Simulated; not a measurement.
```
! title: Lattice dynamics of EuP (R-3m)
! method: DFT PBEsol+U, scalar-relativistic, plane waves, PAW
! program: unnamed code
! settings: cutoff 420 eV, 12×12×12 k-mesh, Gaussian occupations, smearing width 0.15 eV, collinear spin, U eff Eu: 6.0 eV, Hubbard terms Eu f U_eff 6 eV, starting moments -7.41 7.41 0 0 μB
! cost: 1 run, 10 min in all on 8 threads of Arm Neoverse V2, shared host (the runs of this entry)
! notes: The run is spin-polarised, with a total moment of 0.00 μB a cell (absolute 14.07). The program’s warnings: filled band counts differ across k points, magnetic order settling ended and stability check not made. The magnetic order is imposed (antiferromagnetic, q = (0.5, 0.5, 0.5), in the reciprocal basis of the primitive cell) and the runs use its cell of 4 atoms, a multiple of the chemical cell, so that Γ here also holds zone-boundary modes of the chemical cell; it can lower the symmetry of the database entry. The magnetic state is the one that the run reached from its starting moments; a lower one was not ruled out. [rest of the remark cut]
! space group (within 0.01 Å): R-3m
! volume per atom: 25.5 Å³
! electronic character: no gap on this mesh
! highest optical mode at the zone centre (no LO-TO term): 222 cm⁻¹
! lowest optical zone-centre mode: 99.8 cm⁻¹
! imaginary modes at Γ (the only wavevector solved): none
! net magnetic moment of the cell as run: -6.6e-7 μB
CELL_PARAMETERS angstrom
2.93026 0.00000 -2.93026
2.93026 -2.93026 0.00000
-2.98057 -2.98057 -5.91083
ATOMIC_POSITIONS crystal
Eu 0.00000 0.50000 0.50000
Eu 0.00000 0.00000 0.00000
P 0.50000 0.25000 0.75000
P 0.50000 0.75000 0.25000
```

[Logs are printed without paths, hosts, clocks, repeated set-up lines and the standing remarks that a program may print on its own settings, such as how far it seeks lower states.]

[Hosts, paths, dates, database ids (printed as entryN), source tags and the programs' standing remarks are cut or masked in the printed files.]
